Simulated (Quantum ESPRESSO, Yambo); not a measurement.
Planning a run of Yambo 5.3.0 on BN (Fmm2). The input:

```
HF_and_locXC
gw0
dyson
ppa
em1d
rim_cut
RandQpts= 1000000
RandGvec= 1 RL
EXXRLvcs= 72 Ry
VXCRLvcs= 288 Ry
Chimod= "HARTREE"
% BndsRnXp
 1 | 227 |
%
NGsBlkXp= 26 Ry
% LongDrXp
 1 | 1 | 1 |
%
% GbndRnge
 1 | 227 |
%
DysSolver= "n"
ExtendOut
PPAPntXp= 27.21138 eV
% QPkrange
 45 | 45 | 3 | 6 |
 13 | 13 | 3 | 6 |
 10 | 10 | 3 | 6 |
 1 | 1 | 3 | 6 |
%
```

```sh
OMP_NUM_THREADS=1 mpirun -n 4 yambo -F gw3.in -J gw3 -C gw3 > gw3.log
```

The stored states that it reads are on a 6×6×6 mesh. The structure is orthorhombic, space group Fmm2 (No. 42). The conventional cell has a = 2.503 Å, b = 6.991 Å, c = 4.332 Å, α = 90.00°, β = 90.00°, γ = 90.00°. B has 3 N at 1.44 Å nearest. Nearest to N lie 3 B at 1.44 Å. Farther neighbours and most contacts between anions are not listed.

Question: Estimate wall time and host memory on 4 MPI ranks of Arm Neoverse V1, shared host.

It took 32 min; on shared hardware allow 16 min to 63 min. Peak host memory was 3.4 GiB.

The screening grows as filled bands × empty bands × pairs of k points, times the square of the screening basis for the matrix.

[Paths, hosts, dates, memory and timing lines, banners, echoed tables and standing remarks are left out of the program output.]

[Logs are printed without paths, hosts, clocks, repeated set-up lines and the standing remarks that a program may print on its own settings, such as how far it seeks lower states.]

[Runs of the session that timed out or met a known fault of the program may be left out.]

[Hosts, paths, dates, database ids (printed as entryN), source tags and the programs' standing remarks are cut or masked in the printed files.]

[This study's Quantum ESPRESSO runs used version 7.5.]
